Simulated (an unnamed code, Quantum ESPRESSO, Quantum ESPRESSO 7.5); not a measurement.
## The work function of Pb(100), 7 layers, level by level

How much energy does it take to lift an electron out of Pb(100), 7 layers, and how far do the settings matter?

Main program and level: Quantum ESPRESSO 7.5; plane-wave DFT, PBE, GBRV ultrasoft pseudopotentials (geometry and cross-check by the unnamed code with PAW datasets; geometry under PBE).

**Measured values to reproduce.**

For Pb (polycrystalline sample, no single face), “Anisotropic work function of elemental crystals” (2019, arxiv:1902.07811) quotes earlier work: work function, loosely compared (polycrystalline sample, no single face) 4.25 eV.

### Step 1. Set-up

The cell holds 7 atoms: 7 Pb. Cell: a = 3.500 Å, b = 3.500 Å, c = 30.850 Å, α = 90.0°, β = 90.0°, γ = 90.0°. It derives from Pb. Vacuum lies along c.

### Step 2. Geometry from the unnamed code

A relaxation in the unnamed code fixes the structure of this slab for the runs on it.

File input.yaml:

```yaml
crystal:
  lattice:
    - [3.5001785669, 0.0, 0.0]
    - [0.0, 3.5001785669, 0.0]
    - [0.0, 0.0, 30.85]
  atoms:
    - { symbol: Pb, position: [0.0, 0.0, 0.2593192869] }
    - { symbol: Pb, position: [0.5, 0.5, 0.3395461912] }
    - { symbol: Pb, position: [0.0, 0.0, 0.4197730956] }
    - { symbol: Pb, position: [0.5, 0.5, 0.5] }
    - { symbol: Pb, position: [0.0, 0.0, 0.5802269044] }
    - { symbol: Pb, position: [0.5, 0.5, 0.6604538088] }
    - { symbol: Pb, position: [0.0, 0.0, 0.7406807131] }
kpoints:
  mp_grid: { grid: [8, 8, 1] }
hamiltonian:
  xc: pbe
scf:
  occupations: { method: fermi_dirac, width: 0.1 }
  convergence: { dr2_threshold: 1.0e-08 }
efield:
  axis: 3
  dipole_correction: true
  ramp_position: 0.97
  ramp_width: 0.04
relax:
  f_tol: 0.01
  constraints: [{ sites: [2, 3, 4] }]
output:
  write_potential: true
  write_density: true
  volumetric_format: npy
```

Run with:

```bash
$ dft run input.yaml --threads 4 --pin off --max-ram 8192MiB --backend cpu --events-out ev --progress --plain --runs-dir out
```

Numbers of over 12 decimals in the logs are rounded to 6 here.

Output:

```text
Engine: dft, aarch64-unknown-linux-gnu
Pseudopotentials: kind: paw
Pseudopotential: Pb, paw, valence charge 14, recommended cutoff 420 eV (normal), Pb.paw
Functional definition: PBE
  parameter kappa = 0.804
  parameter beta = 0.066725
  exchange = pbe_x(kappa = kappa, mu = beta*pi^2/3)
  correlation = pbe_c(beta = beta)
Crystal: 7 atoms, lattice volume = 377.951 Å³
Basis set: ecut = 420 eV, 7379 PW (Γ), exchange–correlation on 48×48×432 points (8 copies of the dense FFT grid, shifted against one another)
Bands: 59, of which v1, the nominal top of the filled ones, is band 49 counted from 1 (48 counted from 0)
Symmetry: 8 space group operations
k-points: 15 of 64
Non-local potential: Pb, projectors of the file, l = 0: 2, l = 1: 2, l = 2: 2, l = 3: 2
PAW form: soft (Blöchl's): semilocal exchange-correlation on the pseudo side does not see the compensation charge
PAW one-centre angular grid: Pb, 590 points (default); XC on 64 Gauss nodes
Initial density: superposition of atomic densities (neutral atoms: chi_scale 0, normalization atom), corrected by the library's trained network
Initial wavefunctions: pseudopotential atomic-orbital guess
Functional: x = pbe(κ = 0.804, μ = 0.219515), c = pbe(β = 0.066725)
SCF iter   1: F=—  HF=-83344.414881 eV  |F-HF|=—  |Δ(HF+E_count)|=         —  Δρ=9.30e-4  dr2=4.62e-2  ethr=1.77e-3  p=0.001 e·Å  D=2.67e-4 V/Å  ΔV_dip=-0.01 eV  dr2_dipole=2.31e-4  V_vac-E_F(+/−)=3.68/3.69 eV  ⟨swp⟩=7.3  Hψ=3541  notcnv=0  defer=1
efield: sawtooth ramp at fractional position 0.9700 (set: `efield.ramp_position`, or a place that a band, a saddle search or an elastic batch's reference lends), width 0.0400; the density the first Hamiltonian is built on has a dipole p = 0.001 e·Å; the dipole correction subtracts the counter field D = 2.67e-4 V/Å, which shifts the + side's vacuum level by -0.01 eV against the − side's; the planar-averaged density in the ramp window peaks in size at 1.4e-5 e/Å³
preconditioner: auto → LDOS  [metal: Δε(μ)=0.072 eV  Ē_g=15.876 eV  σ=0.100 eV  W_gap=0.18  n_scr=72 (ndim 8)  ℏωp=18.9 eV  f_vac=0.400  D(μ)=3.40/eV (n_scr^D=12)  β→1.0]
SCF iter   2: F=—  HF=-83344.415522 eV  |F-HF|=—  |Δ(HF+E_count)|=   6.41e-4  Δρ=4.48e-4  dr2=1.30e-3  ethr=4.71e-5  p=-0.000 e·Å  D=-3.06e-5 V/Å  ΔV_dip=0.00 eV  dr2_dipole=1.01e-5  V_vac-E_F(+/−)=3.75/3.75 eV  ⟨swp⟩=3.3  Hψ=1866  notcnv=0  defer=7
SCF iter   3: F=—  HF=-83344.415500 eV  |F-HF|=—  |Δ(HF+E_count)|=   2.22e-5  Δρ=3.45e-4  dr2=8.85e-4  ethr=1.32e-6  p=0.000 e·Å  D=6.31e-6 V/Å  ΔV_dip=-0.00 eV  dr2_dipole=1.78e-7  V_vac-E_F(+/−)=3.74/3.74 eV  ⟨swp⟩=2.3  Hψ=1683  notcnv=0  defer=7
SCF iter   4: F=—  HF=-83344.415309 eV  |F-HF|=—  |Δ(HF+E_count)|=   1.91e-4  Δρ=8.51e-5  dr2=5.19e-5  ethr=9.03e-7  p=0.000 e·Å  D=5.94e-6 V/Å  ΔV_dip=-0.00 eV  dr2_dipole=1.67e-7  V_vac-E_F(+/−)=3.75/3.75 eV  ⟨swp⟩=2.0  Hψ=1506  notcnv=0  defer=7
SCF iter   5: F=—  HF=-83344.415269 eV  |F-HF|=—  |Δ(HF+E_count)|=   3.97e-5  Δρ=1.98e-5  dr2=2.95e-6  ethr=5.30e-8  p=0.000 e·Å  D=9.29e-7 V/Å  ΔV_dip=-0.00 eV  dr2_dipole=2.17e-9  V_vac-E_F(+/−)=3.75/3.75 eV  ⟨swp⟩=2.1  Hψ=1612  notcnv=0  defer=7
SCF iter   6: F=—  HF=-83344.415420 eV  |F-HF|=—  |Δ(HF+E_count)|=   1.51e-4  Δρ=3.93e-6  dr2=9.17e-8  ethr=3.01e-9  p=0.000 e·Å  D=4.74e-7 V/Å  ΔV_dip=-0.00 eV  dr2_dipole=1.08e-11  V_vac-E_F(+/−)=3.75/3.75 eV  ⟨swp⟩=2.0  Hψ=1598  notcnv=0  defer=7
SCF iter   7: F=—  HF=-83344.415420 eV  |F-HF|=—  |Δ(HF+E_count)|=   3.58e-8  Δρ=1.58e-6  dr2=2.50e-8  ethr=1.02e-11  p=0.000 e·Å  D=6.02e-7 V/Å  ΔV_dip=-0.00 eV  dr2_dipole=9.18e-13  V_vac-E_F(+/−)=3.75/3.75 eV  ⟨swp⟩=10.4  Hψ=6582  notcnv=0
SCF iter   8: F=-83344.415420 eV  HF=-83344.415420 eV  |F-HF|=4.51e-10  |Δ(HF+E_count)|=   1.12e-9  Δρ=3.36e-7  dr2=4.98e-10  ethr=1.02e-11  p=0.000 e·Å  D=6.05e-7 V/Å  ΔV_dip=-0.00 eV  dr2_dipole=3.03e-13  V_vac-E_F(+/−)=3.75/3.75 eV  ⟨swp⟩=9.1  Hψ=5704  notcnv=0
SCF 1 converged in 8 iterations: F = -83344.415420 eV  dr2 = 4.98e-10
  greatest PAW one-centre occupation: 0.978 electrons in one spin orbital (limit 2), on the Pb atom at site 0 (counted from 0), in its partial waves of l = 2
relax step   1: F+E_penalty+E_count = -83344.41541990 eV  Δ(F+E_penalty+E_count) = +0.000e0 eV  max|allowed force component| = 4.071e-1 eV/Å  Δτ_max = 0.0000 Å  (8 SCF iters, accepted)
Initial density: handed on by an earlier stage of this run
Initial wavefunctions: those handed on with the density
iter 1 solved again at ethr=8.08e-5 eV; its pass at ethr=3.10e-3 eV (dr2=7.92e-2 eV) is discarded
SCF iter   1: F=—  HF=-83344.504107 eV  |F-HF|=—  |Δ(HF+E_count)|=         —  Δρ=2.07e-3  dr2=7.96e-2  ethr=8.08e-5  p=0.000 e·Å  D=3.91e-7 V/Å  ΔV_dip=-0.00 eV  dr2_dipole=2.69e-10  V_vac-E_F(+/−)=3.77/3.77 eV  ⟨swp⟩=1.3  Hψ=3504  notcnv=0  defer=3
efield: sawtooth ramp at fractional position 0.9700 (set: `efield.ramp_position`, or a place that a band, a saddle search or an elastic batch's reference lends), width 0.0400; the density the first Hamiltonian is built on has a dipole p = 0.000 e·Å; the dipole correction subtracts the counter field D = 3.91e-7 V/Å, which shifts the + side's vacuum level by -0.00 eV against the − side's; the planar-averaged density in the ramp window peaks in size at 6.8e-7 e/Å³
preconditioner: auto → LDOS  [metal: Δε(μ)=0.184 eV  Ē_g=15.835 eV  σ=0.100 eV  W_gap=0.43  n_scr=72 (ndim 8)  ℏωp=18.9 eV  f_vac=0.391  D(μ)=3.21/eV (n_scr^D=12)  β→1.0]
SCF iter   2: F=—  HF=-83344.499875 eV  |F-HF|=—  |Δ(HF+E_count)|=   4.23e-3  Δρ=6.28e-4  dr2=3.37e-3  ethr=8.08e-5  p=-0.000 e·Å  D=-7.10e-6 V/Å  ΔV_dip=0.00 eV  dr2_dipole=5.53e-7  V_vac-E_F(+/−)=3.84/3.84 eV  ⟨swp⟩=1.9  Hψ=961  notcnv=0  defer=3
SCF iter   3: F=—  HF=-83344.499543 eV  |F-HF|=—  |Δ(HF+E_count)|=   3.32e-4  Δρ=3.42e-4  dr2=7.37e-4  ethr=3.44e-6  p=0.000 e·Å  D=1.93e-6 V/Å  ΔV_dip=-0.00 eV  dr2_dipole=4.20e-10  V_vac-E_F(+/−)=3.79/3.79 eV  ⟨swp⟩=2.1  Hψ=1642  notcnv=0  defer=3
SCF iter   4: F=—  HF=-83344.499354 eV  |F-HF|=—  |Δ(HF+E_count)|=   1.90e-4  Δρ=5.38e-5  dr2=3.61e-5  ethr=7.52e-7  p=0.000 e·Å  D=1.38e-6 V/Å  ΔV_dip=-0.00 eV  dr2_dipole=6.43e-10  V_vac-E_F(+/−)=3.80/3.80 eV  ⟨swp⟩=2.0  Hψ=1590  notcnv=0  defer=3
SCF iter   5: F=—  HF=-83344.499317 eV  |F-HF|=—  |Δ(HF+E_count)|=   3.62e-5  Δρ=1.55e-5  dr2=1.24e-6  ethr=3.69e-8  p=0.000 e·Å  D=7.81e-7 V/Å  ΔV_dip=-0.00 eV  dr2_dipole=5.80e-11  V_vac-E_F(+/−)=3.79/3.79 eV  ⟨swp⟩=2.7  Hψ=1578  notcnv=0  defer=3
[...]
SCF iter   3: F=—  HF=-83344.507861 eV  |F-HF|=—  |Δ(HF+E_count)|=   1.04e-4  Δρ=1.34e-4  dr2=1.16e-4  ethr=8.80e-7  p=0.000 e·Å  D=1.15e-6 V/Å  ΔV_dip=-0.00 eV  dr2_dipole=1.06e-9  V_vac-E_F(+/−)=3.80/3.80 eV  ⟨swp⟩=2.0  Hψ=1632  notcnv=0  defer=8
SCF iter   4: F=—  HF=-83344.507833 eV  |F-HF|=—  |Δ(HF+E_count)|=   2.73e-5  Δρ=2.24e-5  dr2=1.04e-5  ethr=1.18e-7  p=0.000 e·Å  D=8.03e-7 V/Å  ΔV_dip=-0.00 eV  dr2_dipole=1.11e-10  V_vac-E_F(+/−)=3.81/3.81 eV  ⟨swp⟩=2.0  Hψ=1606  notcnv=0  defer=8
SCF iter   5: F=—  HF=-83344.507804 eV  |F-HF|=—  |Δ(HF+E_count)|=   2.95e-5  Δρ=5.93e-6  dr2=3.68e-7  ethr=1.07e-8  p=0.000 e·Å  D=6.90e-7 V/Å  ΔV_dip=-0.00 eV  dr2_dipole=3.13e-13  V_vac-E_F(+/−)=3.80/3.80 eV  ⟨swp⟩=2.2  Hψ=1179  notcnv=0  defer=8
SCF iter   6: F=—  HF=-83344.507950 eV  |F-HF|=—  |Δ(HF+E_count)|=   1.46e-4  Δρ=1.92e-6  dr2=3.32e-8  ethr=3.75e-10  p=0.000 e·Å  D=7.07e-7 V/Å  ΔV_dip=-0.00 eV  dr2_dipole=3.44e-14  V_vac-E_F(+/−)=3.80/3.80 eV  ⟨swp⟩=2.0  Hψ=1508  notcnv=0  defer=8
SCF iter   7: F=-83344.507950 eV  HF=-83344.507950 eV  |F-HF|=7.71e-10  |Δ(HF+E_count)|=   1.53e-9  Δρ=5.44e-7  dr2=1.13e-9  ethr=1.02e-11  p=0.000 e·Å  D=7.10e-7 V/Å  ΔV_dip=-0.00 eV  dr2_dipole=6.77e-14  V_vac-E_F(+/−)=3.80/3.80 eV  ⟨swp⟩=9.1  Hψ=6033  notcnv=0
SCF 3 converged in 7 iterations: F = -83344.507950 eV  dr2 = 1.13e-9
  greatest PAW one-centre occupation: 0.978 electrons in one spin orbital (limit 2), on the Pb atom at site 4 (counted from 0), in its partial waves of l = 2
relax step   3: F+E_penalty+E_count = -83344.50794976 eV  Δ(F+E_penalty+E_count) = -8.485e-3 eV  max|allowed force component| = 2.199e-2 eV/Å  Δτ_max = 0.0741 Å  (7 SCF iters, accepted)
[...]
relax step   4: F+E_penalty+E_count = -83344.50818422 eV  Δ(F+E_penalty+E_count) = -2.345e-4 eV  max|allowed force component| = 2.550e-2 eV/Å  Δτ_max = 0.0186 Å  (5 SCF iters, accepted)
SCF iter   1: F=—  HF=-83344.508390 eV  |F-HF|=—  |Δ(HF+E_count)|=         —  Δρ=1.43e-4  dr2=1.36e-4  ethr=3.36e-6  p=0.000 e·Å  D=7.94e-7 V/Å  ΔV_dip=-0.00 eV  dr2_dipole=4.02e-12  V_vac-E_F(+/−)=3.81/3.81 eV  ⟨swp⟩=3.5  Hψ=2152  notcnv=0  defer=10
efield: sawtooth ramp at fractional position 0.9700 (set: `efield.ramp_position`, or a place that a band, a saddle search or an elastic batch's reference lends), width 0.0400; the density the first Hamiltonian is built on has a dipole p = 0.000 e·Å; the dipole correction subtracts the counter field D = 7.94e-7 V/Å, which shifts the + side's vacuum level by -0.00 eV against the − side's; the planar-averaged density in the ramp window peaks in size at 1.1e-6 e/Å³
preconditioner: auto → LDOS  [metal: Δε(μ)=0.136 eV  Ē_g=15.829 eV  σ=0.100 eV  W_gap=0.30  n_scr=72 (ndim 8)  ℏωp=18.9 eV  f_vac=0.386  D(μ)=3.07/eV (n_scr^D=10)  β→1.0]
SCF iter   2: F=—  HF=-83344.508381 eV  |F-HF|=—  |Δ(HF+E_count)|=   8.89e-6  Δρ=2.86e-5  dr2=6.66e-6  ethr=1.39e-7  p=0.000 e·Å  D=1.15e-6 V/Å  ΔV_dip=-0.00 eV  dr2_dipole=9.61e-10  V_vac-E_F(+/−)=3.81/3.81 eV  ⟨swp⟩=2.1  Hψ=1245  notcnv=0  defer=10
SCF iter   3: F=—  HF=-83344.508498 eV  |F-HF|=—  |Δ(HF+E_count)|=   1.16e-4  Δρ=1.57e-5  dr2=1.79e-6  ethr=6.80e-9  p=0.000 e·Å  D=7.14e-7 V/Å  ΔV_dip=-0.00 eV  dr2_dipole=1.93e-14  V_vac-E_F(+/−)=3.81/3.81 eV  ⟨swp⟩=2.2  Hψ=1618  notcnv=0  defer=10
SCF iter   4: F=—  HF=-83344.508497 eV  |F-HF|=—  |Δ(HF+E_count)|=   3.34e-7  Δρ=3.81e-6  dr2=1.82e-7  ethr=1.82e-9  p=0.000 e·Å  D=7.23e-7 V/Å  ΔV_dip=-0.00 eV  dr2_dipole=4.79e-12  V_vac-E_F(+/−)=3.81/3.81 eV  ⟨swp⟩=2.0  Hψ=1593  notcnv=0  defer=10
SCF iter   5: F=—  HF=-83344.508497 eV  |F-HF|=—  |Δ(HF+E_count)|=   1.91e-8  Δρ=1.09e-6  dr2=1.82e-8  ethr=1.85e-10  p=0.000 e·Å  D=7.58e-7 V/Å  ΔV_dip=-0.00 eV  dr2_dipole=1.17e-12  V_vac-E_F(+/−)=3.81/3.81 eV  ⟨swp⟩=2.1  Hψ=1544  notcnv=0  defer=10
SCF iter   6: F=-83344.508497 eV  HF=-83344.508497 eV  |F-HF|=1.89e-10  |Δ(HF+E_count)|=   1.34e-9  Δρ=2.18e-7  dr2=4.15e-10  ethr=1.02e-11  p=0.000 e·Å  D=7.72e-7 V/Å  ΔV_dip=-0.00 eV  dr2_dipole=1.67e-14  V_vac-E_F(+/−)=3.81/3.81 eV  ⟨swp⟩=8.9  Hψ=5664  notcnv=0
SCF 5 converged in 6 iterations: F = -83344.508497 eV  dr2 = 4.15e-10
relax step   5: F+E_penalty+E_count = -83344.50849715 eV  Δ(F+E_penalty+E_count) = -3.129e-4 eV  max|allowed force component| = 1.595e-3 eV/Å  Δτ_max = 0.0143 Å  (6 SCF iters, accepted)
NSCF: frozen V_eff on 15 k-points
the band table was solved once a step of the walk had ended and its energy, with any forces and stress, was formed, with the checks that follow a solve (3850 applications of the Hamiltonian). They found nothing against the state; the energy, forces and stress were not computed again (output.eigenvalues in the input reference)
WARN: The output density's exchange-correlation potential varies sharply where the density is thin. Do not read a vacuum level from v_tot or v_xc, or from such a field of the output density. On a cell that repeats whose density bears no net charge and no dipole along the vacuum's axis use v_es (v_loc + v_h of the components); under efield.dipole_correction with no amplitude use v_es + v_field, which holds any externa [...]
SCF converged after 6 iterations
Free energy (F): -83344.508497 eV
Harris-Foulkes:  -83344.508497 eV  (|F-HF|=1.89e-10)
Internal energy: -83344.401193 eV  (E = F + TS)
E sigma→0 (E₀):  -83344.454845 eV
Entropy (-TS):   -0.107304 eV (-15.329 meV/atom)
Fermi energy:    4.475677 eV
Dipole field:    D = 0.000001 V/Å  (p = 0.000002 e·Å, saw-weighted, corrected)
Work function:   Φ+ = 3.8070 eV   Φ− = 3.8071 eV
Levels:          The Fermi level and band energies are counted from a zero that moves with the ramp; work functions are not
--- Per-component energies (eV) ---
  E_band       = -884.817769
  E_kinetic    = 2018.678655
  E_local      = -72285.912664  (includes V_loc(G=0)·N_el)
  E_nonlocal   = 2446.667147
  E_hartree    = 35101.437038
  E_xc         = -1543.183650
  E_vxc        = -924.312864  (∫ρ·V_xc dr)
  E_paw        = -72838.675306  (= ΣΔE_a)
  E_vpaw       = -2342.810386  (= ΣTr[D̂ρ^β])
  E_aug_tail   = 0.000329  (compensation charges beyond the density's cutoff)
  E_efield     = 0.000000  (sawtooth field / dipole correction)
  E_vefield    = -0.000027  (∫n·V_field dr)
  E_ewald      = 23756.587258
  E_smearing   = -0.107304  (= −TS)
  E_closure    = -0.000000  (closes the sum)
  Σ components = -83344.508497   (vs F -83344.508497, Δ=0.00e0)
--- Forces (eV/Å), atoms counted from 1 ---
  atom   1  Pb     0.00000000     0.00000000    -0.00159544
  atom   2  Pb     0.00000000     0.00000000    -0.00054100
  atom   3  Pb    -0.00000000     0.00000000    -0.16972957
  atom   4  Pb    -0.00000000     0.00000000    -0.00000002
  atom   5  Pb     0.00000000     0.00000000     0.16972960
  atom   6  Pb    -0.00000000     0.00000000     0.00054099
  atom   7  Pb     0.00000000     0.00000000     0.00159542
  max |Σ_I F_I| component: 1.80e-8 eV/Å
--- Band table (eV; the first three rows and the last of 15) ---
  k-point 0: bands = [... 45 lower, 5.5467, 6.9125, 6.9125, 7.0033, 7.3164, 7.3164, 7.6645, 7.6645, ... 6 higher]
  k-point 1: bands = [... 45 lower, 4.8399, 5.4239, 5.7016, 6.2623, 6.8953, 7.1423, 7.2580, 7.5366, ... 6 higher]
  k-point 2: bands = [... 45 lower, 3.0579, 3.5899, 4.0140, 4.9897, 5.3172, 6.1638, 6.7194, 7.2866, ... 6 higher]
  k-point 14: bands = [... 45 lower, 1.9838, 2.3352, 2.3352, 3.2934, 3.2934, 4.4776, 4.4776, 5.1228, ... 6 higher]
--- Relaxed structure (5 steps of the walk, 5 accepted, 0 SCFs on fresh bases) ---
  F+E_penalty+E_count = -83344.50849715 eV   max|allowed force component| = 1.595e-3 eV/Å
  atoms:
    - { symbol: Pb, position: [0, 0.0, 0.251988] }
    - { symbol: Pb, position: [0.5, 0.5, 0.330138] }
    - { symbol: Pb, position: [0.0, 0.0, 0.4197730956] }
    - { symbol: Pb, position: [0.5, 0.5, 0.5] }
    - { symbol: Pb, position: [0.0, 0.0, 0.5802269044] }
    - { symbol: Pb, position: [0.5, 0.5, 0.669862] }
    - { symbol: Pb, position: [0, 0.0, 0.748012] }
```

It took 31 s on 4 threads of Arm Neoverse V2, shared host; peak memory 0.71 GiB.

The steps of the relaxation:

```tsv
step	energy less that of the first step (eV)	largest force component (eV/Å)
1	0.0000	0.4071
2	-0.0840	0.1028
3	-0.0925	0.0220
4	-0.0928	0.0255
5	-0.0931	0.0016
```

Forces are held to the 8 operations that the run works with; a distortion that breaks them can't arise in this run.

The atoms that moved most (Å):

```tsv
atom	dx	dy	dz	length
Pb6	0.000	0.000	0.290	0.290
Pb2	0.000	0.000	-0.290	0.290
Pb7	0.000	0.000	0.226	0.226
Pb1	0.000	0.000	-0.226	0.226
```

The relaxation lowers the energy by 13 meV an atom. Held were the atoms numbered 3, 4 and 5; the forces quoted are those on the free ones.

Numbers from this step:

* free energy: -83344.5085 eV
* energy at zero smearing: -83344.4548 eV
* smearing term TS: 0.1073 eV
* Fermi energy: 4.476 eV
* symmetry operations: 8
* work function of the upper face: 3.807 eV
* work function of the lower face: 3.807 eV
* dipole along the normal: 1.88e-6 e·Å

[end of part 1 of 5]

[Logs are printed without paths, hosts, clocks, repeated set-up lines and the standing remarks that a program may print on its own settings, such as how far it seeks lower states.]

[Hosts, paths, dates, database ids (printed as entryN), source tags and the programs' standing remarks are cut or masked in the printed files.]

[Maps of the electrostatic potential energy from the unnamed code leave out the sawtooth potential of an applied field or a dipole correction, so their vacuum need not be flat; planar profiles and work functions include it.]
